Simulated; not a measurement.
**ZrO2 (P2_1/c): band gap by G0W0 on PBE**

Wanted: the gap of ZrO2 (P2_1/c) with a many-body correction, and the time that it takes.

Main program and level: unnamed code; PBE, then G0W0 on it, plane waves, PAW.

**The experiments to reproduce.**

- Gap 4.85 eV: direct optical gap from Tauc plot, main transition; UV-vis diffuse reflectance, Tauc plot; powder (white zirconia pyrolysed in air at 1400 C, pure monoclinic) (“Dominating role of crystal structure over defect chemistry in black and white zirconia on visible light photocatalytic activity”, 2018, pmc:5882956).

- Gap 4.61 eV: direct optical gap from Tauc plot, main transition; UV-vis diffuse reflectance, Tauc plot; powder (white zirconia pyrolysed in air at 900 C, about 1% tetragonal, some free carbon) (“Dominating role of crystal structure over defect chemistry in black and white zirconia on visible light photocatalytic activity”, 2018, pmc:5882956).

Report form: the programs' logs are mostly left out.

In doubt: masses and optical values from hybrid runs of this build are listed as unsure (in some of the runs), which bears on the screening that GW takes from such a start.

### 1. Starting point

The structure is monoclinic, space group P2_1/c (No. 14). The conventional cell has a = 5.146 Å, b = 5.208 Å, c = 5.315 Å, α = 90.00°, β = 99.25°, γ = 90.00°. Zr has 7 O at 2.05 to 2.27 Å nearest. Nearest to O lie 3 Zr at 2.05 to 2.16 Å. Nearest to O lie 4 Zr at 2.15 to 2.27 Å. Farther neighbours and most contacts between anions are not listed.

The cell and positions come from the Crystallography Open Database and are kept as given unless a step says otherwise.

### 2. The PBE band structure

Levels along a band path and on the mesh show where this functional puts the band edges.

This step: DFT, PBE, plane waves, PAW; PAW set soft_1.

input.yaml reads:

```yaml
crystal:
  lattice:
    - [5.1462, 0.0, 0.0]
    - [0.0, 5.2082, 0.0]
    - [-0.8543355407, 0.0, 5.2463940982]
  atoms:
    - { symbol: Zr, position: [0.2754, 0.0395, 0.2083] }
    - { symbol: Zr, position: [0.7246, 0.5395, 0.2917] }
    - { symbol: Zr, position: [0.7246, 0.9605, 0.7917] }
    - { symbol: Zr, position: [0.2754, 0.4605, 0.7083] }
    - { symbol: O, position: [0.07, 0.3317, 0.3447] }
    - { symbol: O, position: [0.93, 0.8317, 0.1553] }
    - { symbol: O, position: [0.93, 0.6683, 0.6553] }
    - { symbol: O, position: [0.07, 0.1683, 0.8447] }
    - { symbol: O, position: [0.4496, 0.7569, 0.4792] }
    - { symbol: O, position: [0.5504, 0.2569, 0.0208] }
    - { symbol: O, position: [0.5504, 0.2431, 0.5208] }
    - { symbol: O, position: [0.4496, 0.7431, 0.9792] }
kpoints:
  mp_grid: { grid: [4, 4, 4] }
  band_path:
    path:
      - [0.0, 0.0, 0.0]
      - [0.0, 0.5, 0.0]
      - [0.0, 0.5, 0.5]
      - [0.0, 0.0, 0.5]
      - [0.0, 0.0, 0.0]
      - [-0.5, 0.0, 0.5]
      - [-0.5, 0.5, 0.5]
      - [0.0, 0.5, 0.0]
      - [-0.5, 0.5, 0.0]
      - [-0.5, 0.0, 0.0]
      - [0.0, 0.0, 0.0]
    npoints: 10
hamiltonian:
  xc: pbe
  pseudopotentials: { kind: paw, paw: { folder: soft_1 } }
scf:
  occupations: { method: fermi_dirac, width: 0.02 }
  n_extra_bands: 8
output:
  eigenvalues: true
  write_density: true
  write_potential: true
  elf: true
  volumetric_format: npy
```

Launch:

```
dft run input.yaml --threads 3 --pin off --max-ram 92160MiB --backend cuda --events-out ev --progress --plain --runs-dir out --devices 1 --max-vram 13GiB
```

It took 14 s on 1 × NVIDIA H100 80GB HBM3 (shared by 6 runs) with 3 threads of AMD EPYC 7R13 (Zen 3), shared host; peak memory 0.94 GiB; 9.8 s of CPU time.

This step gave:

```
filled bands         : 48
gap                  : 3.712 eV
valence top at       : Γ
conduction bottom at : Y_2
least direct gap     : 3.788 eV
```

Over mesh and path the gap is 3.712 eV, from k = Γ to k = (-0.500, 0.000, 0.000). The least direct gap found is 3.788 eV, at k = (-0.500, 0.000, 0.000).

Electronic bands along the path, in eV, zero at the top of the highest nominally filled band:

```
  point  band 45  band 46  band 47  band 48  band 49  band 50  band 51  band 52
      Γ    -0.58    -0.47    -0.18     0.00     4.07     4.41     4.71     4.98
halfway    -0.85    -0.72    -0.25    -0.21     4.47     4.56     4.77     4.82
      Z    -0.80    -0.80    -0.40    -0.40     4.59     4.59     4.92     4.92
halfway    -0.77    -0.77    -0.50    -0.50     4.51     4.51     4.73     4.73
      D    -0.88    -0.88    -0.61    -0.61     4.41     4.41     4.55     4.55
halfway    -0.73    -0.73    -0.57    -0.57     4.32     4.32     4.68     4.68
      B    -0.71    -0.71    -0.44    -0.44     4.31     4.31     4.56     4.56
halfway    -0.62    -0.53    -0.35    -0.23     4.14     4.43     4.48     4.85
      Γ    -0.58    -0.47    -0.18     0.00     4.07     4.41     4.71     4.98
halfway    -0.84    -0.62    -0.49    -0.16     4.21     4.24     4.58     4.93
      A    -0.88    -0.88    -0.46    -0.46     3.92     3.92     4.92     4.92
halfway    -0.74    -0.74    -0.62    -0.62     3.99     3.99     4.84     4.84
      E    -0.98    -0.98    -0.67    -0.67     4.16     4.16     4.68     4.68
halfway    -0.96    -0.96    -0.57    -0.57     4.32     4.32     4.85     4.85
      Z    -0.80    -0.80    -0.40    -0.40     4.59     4.59     4.92     4.92
halfway    -0.81    -0.81    -0.57    -0.57     4.41     4.41     4.79     4.79
     C2    -0.87    -0.87    -0.54    -0.54     4.36     4.36     4.66     4.66
halfway    -0.84    -0.60    -0.59    -0.34     4.01     4.24     4.74     4.93
     Y2    -0.65    -0.54    -0.42    -0.08     3.71     4.60     4.65     4.81
halfway    -0.64    -0.53    -0.49    -0.04     4.03     4.30     4.60     4.83
      Γ    -0.58    -0.47    -0.18     0.00     4.07     4.41     4.71     4.98
```

ELF in the ac plane at fractional y = 0.243, with atoms of O within 0.2 Å of it. It is the smooth field of the valence electrons, not physical close to the nuclei.

Ten even steps from '0' (0.03) to '9' (0.80), each cell a mean:
```
99951599994017
99951279841049
99940012100059
99521002320038
43100158984003
00000498897100
45411696697101
99841598995016
99950279851049
99831012100059
98421002320037
43111158984003
00000499897100
46411695697101
```
Columns run along a (5.1 Å), rows up along c (5.3 Å). Atoms in or near the plane, at fractional coordinates: O at (0.55, 0.02), O at (0.55, 0.52).

Valence density in the ac plane at fractional y = 0.243, with atoms of O within 0.2 Å of it. It is the smooth field of the valence electrons, not physical close to the nuclei.

Values in e/Å³, 14 rows by 14 columns, each cell a mean:
```
1.0 1.5 1.0 0.4 0.2 0.5 1.7 3.9 3.1 1.1 0.3 0.1 0.1 0.3
2.7 3.7 2.0 0.6 0.2 0.3 0.6 0.9 0.7 0.3 0.1 0.1 0.2 0.8
2.8 3.3 1.6 0.6 0.3 0.2 0.2 0.2 0.2 0.1 0.1 0.1 0.3 0.9
1.1 1.2 0.7 0.4 0.3 0.2 0.2 0.2 0.3 0.2 0.1 0.1 0.2 0.5
0.3 0.3 0.3 0.2 0.2 0.2 0.5 1.0 1.1 0.7 0.3 0.1 0.1 0.2
0.1 0.2 0.2 0.2 0.2 0.4 1.3 3.9 4.3 1.8 0.4 0.1 0.1 0.1
0.2 0.3 0.3 0.2 0.2 0.6 2.4 6.7 6.3 2.3 0.5 0.1 0.1 0.1
0.8 1.2 0.8 0.4 0.2 0.5 1.7 4.1 3.3 1.1 0.3 0.1 0.1 0.3
2.1 2.9 1.6 0.5 0.2 0.3 0.6 1.0 0.8 0.3 0.1 0.1 0.2 0.7
2.2 2.7 1.4 0.5 0.3 0.2 0.2 0.3 0.2 0.1 0.1 0.1 0.2 0.8
0.9 1.0 0.7 0.5 0.4 0.3 0.2 0.2 0.3 0.2 0.1 0.1 0.2 0.4
0.3 0.3 0.3 0.3 0.3 0.3 0.5 0.9 1.1 0.6 0.2 0.1 0.1 0.2
0.1 0.2 0.2 0.2 0.2 0.4 1.3 3.8 4.2 1.8 0.4 0.1 0.1 0.1
0.2 0.4 0.3 0.2 0.2 0.6 2.4 6.8 6.4 2.3 0.5 0.1 0.1 0.1
```
Columns run along a (5.1 Å), rows up along c (5.3 Å). Atoms in or near the plane, at fractional coordinates: O at (0.55, 0.02), O at (0.55, 0.52).

### 3. One-shot GW

G0W0 replaces the xc potential by a self-energy built once from the orbitals of the start. Levels are corrected in the window of bands that the input names, at points of the mesh.

This step: G0W0 on PBE, plane waves, PAW; PAW set soft_1.

input.yaml, the sections that differ from step 2:

```yaml
kpoints:
  mp_grid: { grid: [4, 4, 4] }
scf:
  occupations: { method: fixed }
gw:
  n_empty_bands: 771
  ecut_chi: 180.0
  qp_bands: [v4, c4]
  qp_kpoints: band_edges
  screening: { model: contour_deformation }
# crystal, hamiltonian: as in step 2
# output: removed
```

Elapsed: 3 min, on 1 × NVIDIA H100 80GB HBM3 (shared by 6 runs) with 3 threads; peak memory 4.6 GiB; 5.1 min of CPU time.

Numbers from this step:

- bands summed: 819
- RPA ε∞ on this mesh (eigenvalues): 4.718, 5.162, 5.172
- plane waves in the screening matrix: 771
- q-points in the mesh: 64
- G0W0 gap over the corrected points: 5.204 eV
- k of the valence top: 0, 0, 0
- k of the conduction bottom: -0.5, 0, 0
- starting gap on the mesh: 3.712 eV
- Z at the valence top: 0.7454
- Z at the conduction bottom: 0.8024
- least direct G0W0 gap over the corrected points: 5.286 eV

Over 25 of 30 irreducible mesh points the G0W0 gap is 5.204 eV, from k = Γ to k = (-0.500, 0.000, 0.000). The PBE gap of this run on the mesh is 3.712 eV. The two states that bound the G0W0 gap lie that far apart at the start, so the correction of the gap is 5.204 − 3.712 = +1.492 eV.

Labels follow the order of the start: v1 is the top filled band, c1 the lowest empty one; levels that stay degenerate share a row, the window can cut a multiplet, doubted levels are not marked in this list, bands outside the window were not corrected, and the list may be a part of the corrected levels. Levels before and after the correction, in eV, zero at the valence-band top of each column:

```
           conduction bottom  valence top
Kohn-Sham               3.71         0.00
     G0W0               5.20         0.00
```

```
                   level  occupation  energy (eV)
Kohn-Sham           Γ v3           2       -0.473
Kohn-Sham           Γ v2           2       -0.184
Kohn-Sham           Γ v1           2        0.000
Kohn-Sham           Γ c1           0        4.066
Kohn-Sham           Γ c2           0        4.406
Kohn-Sham           Γ c3           0        4.705
Kohn-Sham  (-0.5 0 0) v3           2       -0.544
Kohn-Sham  (-0.5 0 0) v2           2       -0.418
Kohn-Sham  (-0.5 0 0) v1           2       -0.076
Kohn-Sham  (-0.5 0 0) c1           0        3.712
Kohn-Sham  (-0.5 0 0) c2           0        4.599
Kohn-Sham  (-0.5 0 0) c3           0        4.651
     G0W0           Γ v3           2       -0.496
     G0W0           Γ v2           2       -0.189
     G0W0           Γ v1           2        0.000
     G0W0           Γ c1           0        5.533
     G0W0           Γ c2           0        6.019
     G0W0           Γ c3           0        6.270
     G0W0  (-0.5 0 0) v3           2       -0.590
     G0W0  (-0.5 0 0) v2           2       -0.447
     G0W0  (-0.5 0 0) v1           2       -0.082
     G0W0  (-0.5 0 0) c1           0        5.204
     G0W0  (-0.5 0 0) c2           0        6.189
     G0W0  (-0.5 0 0) c3           0        6.235
```

The parts of the quasiparticle energy for the two states that bound the G0W0 gap, in eV on the run's own scale (QP = start + Σx + Σc − Vxc, with Σc at the quasiparticle energy):

```
             edge                       k  band   start       Σx      Σc      Vxc      Z      QP
      valence top                       Γ    48  10.462  −25.776   4.487  −20.617  0.745   9.790
conduction bottom  (-0.500, 0.000, 0.000)    49  14.173  −11.047  −4.992  −16.859  0.802  14.994
```

### 4. Spin-orbit coupling in PBE

This run has two-component orbitals with spin-orbit coupling.

This step: DFT, PBE with spin-orbit coupling, plane waves, PAW; PAW set soft_1.

input.yaml, as its differences from that of step 3:

```diff
@@ -20,12 +20,23 @@
   mp_grid: { grid: [4, 4, 4] }
+  band_path:
+    path:
+      - [0.0, 0.0, 0.0]
+      - [0.0, 0.5, 0.0]
+      - [0.0, 0.5, 0.5]
+      - [0.0, 0.0, 0.5]
+      - [-0.5, 0.0, 0.5]
+      - [-0.5, 0.5, 0.5]
+      - [-0.5, 0.5, 0.0]
+      - [-0.5, 0.0, 0.0]
+    npoints: 1
 hamiltonian:
   xc: pbe
-  pseudopotentials: { kind: paw, paw: { folder: soft_1 } }
+  pseudopotentials: { kind: paw_fr, paw: { folder: soft_1 } }
 scf:
   occupations: { method: fixed }
-gw:
-  n_empty_bands: 771
-  ecut_chi: 180.0
-  qp_bands: [v4, c4]
-  qp_kpoints: band_edges
-  screening: { model: contour_deformation }
+  n_extra_bands: 16
+magnetization:
+  noncollinear: true
+  spin_orbit: true
+output:
+  eigenvalues: true
```

Run time: 16 s. Hardware: 1 × NVIDIA H100 80GB HBM3 (shared by 6 runs) with 3 threads; peak memory 1 GiB; 11 s of CPU time.

Numbers from this step:

```yaml
gap: 3.712 eV
valence_top_at: Γ
conduction_bottom_at: Y_2
least_direct_gap: 3.788 eV
```

Over mesh and listed points the gap is 3.712 eV, from k = Γ to k = (-0.500, 0.000, 0.000). The least direct gap found is 3.788 eV, at k = (-0.500, 0.000, 0.000). PBE+SOC against PBE: 3.712 − 3.712 = +0.000 eV, with the same mesh, set of files (read in its fully relativistic form for the spin-orbit run) and cutoff, and both edges at the same k points. The spin-orbit run sees mesh and listed points alone, so its gap is an upper bound: the coupling can move an edge off these points, and the change over the zone, its sign included where it is small, is not known.

### 5. Side by side

Each gap is the least one over the points named; times are wall times on shared hosts, not benchmarks. A G0W0 time includes the run's own self-consistent start. Runs with listed points see these and the mesh alone, so an edge that moves elsewhere is missed. Rows marked * are further runs, not shown as steps, whose inputs differ from the G0W0 step on the same start in the columns given; solver thresholds can differ too.

```
    level   mesh       files, cutoff    bands summed, screening                            points  gap (eV)  valence top       conduction bottom  least direct gap (eV)     time
      PBE  4×4×4  soft_1 PAW, 420 eV                          -                     mesh and path     3.712            Γ  (-0.500, 0.000, 0.000)                  3.788     14 s
  PBE+SOC  4×4×4  soft_1 PAW, 420 eV                          -            mesh and listed points     3.712            Γ  (-0.500, 0.000, 0.000)                  3.788     16 s
G0W0@PBE*  4×4×4  soft_1 PAW, 420 eV                 174, 54 eV  25 of 30 irreducible mesh points     5.284            Γ  (-0.500, 0.000, 0.000)                  5.371     33 s
G0W0@PBE*  4×4×4  soft_1 PAW, 420 eV                406, 108 eV  25 of 30 irreducible mesh points     5.138            Γ  (-0.500, 0.000, 0.000)                  5.223     78 s
 G0W0@PBE  4×4×4  soft_1 PAW, 420 eV                819, 180 eV  25 of 30 irreducible mesh points     5.204            Γ  (-0.500, 0.000, 0.000)                  5.286    3 min
G0W0@PBE*  2×2×2  soft_1 PAW, 420 eV                406, 108 eV     all 8 irreducible mesh points     5.134            Γ  (-0.500, 0.000, 0.000)                  5.220     17 s
G0W0@PBE*  4×4×4  soft_1 PAW, 420 eV  406, 108 eV, plasmon pole  25 of 30 irreducible mesh points     5.127            Γ  (-0.500, 0.000, 0.000)                  5.217  1.7 min
```

Computed less measured, in eV, for the reports listed at the start; nothing is added to the computed values:

```
                       row  computed (eV)  4.85 eV (2018)  4.61 eV (2018)
                  PBE, gap          3.712          −1.138          −0.898
              PBE+SOC, gap          3.712          −1.138          −0.898
             G0W0@PBE, gap          5.204          +0.354          +0.594
G0W0@PBE, least direct gap          5.286          +0.436          +0.676
```

### 6. What came out

| Quantity | Value |
| --- | --- |
| PBE gap over mesh and path | 3.712 eV, from k = Γ to k = (-0.500, 0.000, 0.000) |
| G0W0@PBE gap over 25 of 30 irreducible mesh points | 5.204 eV, from k = Γ to k = (-0.500, 0.000, 0.000) |
| PBE+SOC gap over mesh and listed points | 3.712 eV |
| GW settings | 4×4×4 mesh, 771 empty bands, screening to 180 eV, PAW set soft_1 files |
| known limits | finite bands, screening cutoff and k mesh; no spin-orbit coupling in G0W0 |

**Reading.** Over 25 of 30 irreducible mesh points the G0W0 gap is 5.204 eV, from k = Γ to k = (-0.500, 0.000, 0.000). The PBE gap of this run on the mesh is 3.712 eV. The two states that bound the G0W0 gap lie that far apart at the start, so the correction of the gap is 5.204 − 3.712 = +1.492 eV. The valence state moves by 9.790 − 10.462 = −0.672 eV and the conduction state by 14.994 − 14.173 = +0.821 eV, on the run's own scale; with 174 bands the edge states move by −0.188 and +1.385 eV, so the split between the edges depends on the bands and cutoff. Both edges that PBE shows over mesh and path lie at k points where levels were corrected. Levels at other points were not corrected, so a lower G0W0 gap elsewhere in the zone is not ruled out. From 174 bands and 54 eV to 819 bands and 180 eV the gap moves by 5.204 − 5.284 = −0.080 eV (rung by rung 5.284, 5.138, 5.204 eV); bands and screening cutoff rise together, so their parts are not told apart. The gap turns back along the series (5.284, 5.138, 5.204 eV), so no line is drawn and the limit is not known. With the 2×2×2 mesh in place of the 4×4×4 mesh and all else as in the G0W0@PBE row with 406 bands, the gap differs by 5.134 − 5.138 = −0.004 eV, and that of the start by 3.707 − 3.712 = −0.005 eV. With the plasmon pole model in place of the contour deformation model and all else as in the G0W0@PBE row with 406 bands, the gap differs by 5.127 − 5.138 = −0.011 eV. G0W0 on other starts in this series, not shown as steps and not all at these settings: 5.704 eV on HSE06 (4×4×4, soft_1 PAW, 406 bands, 108 eV) and 5.929 eV on PBE0 (4×4×4, soft_1 PAW, 406 bands, 108 eV). PBE+SOC against PBE: 3.712 − 3.712 = +0.000 eV, with the same mesh, set of files (read in its fully relativistic form for the spin-orbit run) and cutoff, and both edges at the same k points. The spin-orbit run sees mesh and listed points alone, so its gap is an upper bound: the coupling can move an edge off these points, and the change over the zone, its sign included where it is small, is not known. What spin-orbit coupling does to the G0W0 levels was not computed, so no sum with the G0W0 gap is formed. Against experiment, G0W0@PBE at 5.204 eV lies +0.354 eV from 4.85 eV (2018) and +0.594 eV from 4.61 eV (2018). The reports themselves run from 4.61 eV to 4.85 eV. The differences hold parts that these runs do not separate: finite bands, cutoffs and mesh, points of the zone that were not corrected, the start of G0W0, spin-orbit coupling missing from it, static nuclei, no electron-hole attraction, and what each experiment reads as the gap. How much each gives is not known from the steps shown. The G0W0 runs are scalar-relativistic. G0W0@PBE runs of this series with other atomic data on the same mesh, not shown as steps, give 5.138 eV (hard PAW, 930 eV, 406 bands, screening to 108 eV; the table's row with the same empty bands and screening cutoff has 5.138 eV); where bands and cutoffs differ too, the part of the files is not isolated.

[Paths, hosts, dates, memory and timing lines, banners, echoed tables and standing remarks are left out of the program output.]

[Logs are printed without paths, hosts, clocks, repeated set-up lines and the standing remarks that a program may print on its own settings, such as how far it seeks lower states.]

[Runs of the session that timed out or met a known fault of the program may be left out.]

[Cells called generated may have been cut or substituted from an entry of the Crystallography Open Database or the Materials Project.]

[Hosts, paths, dates, database ids (printed as entryN), source tags and the programs' standing remarks are cut or masked in the printed files.]

[Where an RPA ε∞ is given, it is that of the G0W0 mesh and is not shown converged in it. Names of k-points follow the symmetry that the program found, which can be lower than the space group named. Band edges on a path are those of the sampled points; other points can move an edge, and change direct to indirect where valleys lie close.]

[Hybrid gaps are those of their k-mesh and are not shown converged in it.]
